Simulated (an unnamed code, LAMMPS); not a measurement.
# Settings and their price: glassy Ca3Al2Si3O12 (160 atoms)

Density of this cell: 2.84 g/cm³. The cell holds 160 atoms: 16 Al, 24 Ca, 96 O and 24 Si. Cell: a = 12.814 Å, b = 12.814 Å, c = 12.814 Å, α = 90.0°, β = 90.0°, γ = 90.0°. 160 atoms (16 Al, 24 Ca, 96 O, 24 Si) placed at random at 2.84 g/cm³, melted at 4500 K for 20 ps at fixed volume with the Morse and Coulomb pair potential with partial charges (Pedone, Malavasi, Menziani, Cormack and Segre, J. Phys. Chem. B 110, 11780 (2006)). Quenched from 4500 K to 300 K at 20 K/ps and fixed volume, held 5 ps.

Geometry: as built.

Reference run: Kohn-Sham DFT, PBE, PAW (set soft_2), plane waves (unnamed code), cutoff 420 eV, Γ point, fixed occupations.

| Property | Result |
| --- | --- |
| r.m.s. force component | 1.302 eV/Å |
| pressure | 4.828 GPa |
| gap (highest filled to lowest empty level) | 3.059 eV |
| SCF cycles | 10 |
| time | 5.7 s on 1 × NVIDIA H100 80GB HBM3 with 6 threads of AMD EPYC 7R13 (Zen 3), shared host |

**Question.** The same geometry is run again with each of these changes. How far do the results move, and how long does each run take?
- functional HSE06
- functional r2SCAN (500 eV)
- functional LDA
- functional PBE0
- functional PBEsol
- functional B3LYP
- accuracy = "high"

Each row is set against the plane-wave reference (Kohn-Sham DFT, PBE, PAW (set soft_2), plane waves; r.m.s. force component 1.30 eV/Å). Energies are set beside the reference only for runs with its functional, potentials and electron count. Times are for 1 × NVIDIA H100 80GB HBM3 with 6 threads of AMD EPYC 7R13 (Zen 3), shared host. The reference's time includes grids, which some other runs skip.

```csv
run,"Δ force, r.m.s. (meV/Å)",share of r.m.s. force (%),Δ energy (meV/atom),Δ pressure (GPa),Δ gap (eV),cycles,time,host memory (GiB),planned on the GPU (GiB)
reference,-,-,-,-,-,10,5.7 s,1.3,6.1
functional HSE06,180,13.9,-,-4.16,1.48,19,1.9 min,7.6,7.8
functional r2SCAN (500 eV),144,11.0,-,-4.28,0.403,10,7.4 s,1.7,7.2
functional LDA,151,11.6,-,-7.72,-0.176,11,4.5 s,1.3,6.1
functional PBE0,183,14.1,-,-4.27,2.24,20,2.1 min,7.6,7.8
functional PBEsol,46.3,3.56,-,-3.33,-0.0489,10,4.7 s,1.3,6.1
functional B3LYP,178,13.6,-,-2.32,1.81,17,1.8 min,7.6,7.8
accuracy = "high",0.008,6.0e-4,0,0,1.0e-4,12,3.9 s,1.4,6.1
```

Among the changes of functional, dispersion, potentials or spin set against this reference, functional PBE0 moves the forces most, by 183 meV/Å r.m.s. (14 %). The setting accuracy = "high" changes forces by 0.008 meV/Å r.m.s. The gap changes by +1.48 eV with HSE06. 

[Logs are printed without paths, hosts, clocks, repeated set-up lines and the standing remarks that a program may print on its own settings, such as how far it seeks lower states.]

[Hosts, paths, dates, database ids (printed as entryN), source tags and the programs' standing remarks are cut or masked in the printed files.]
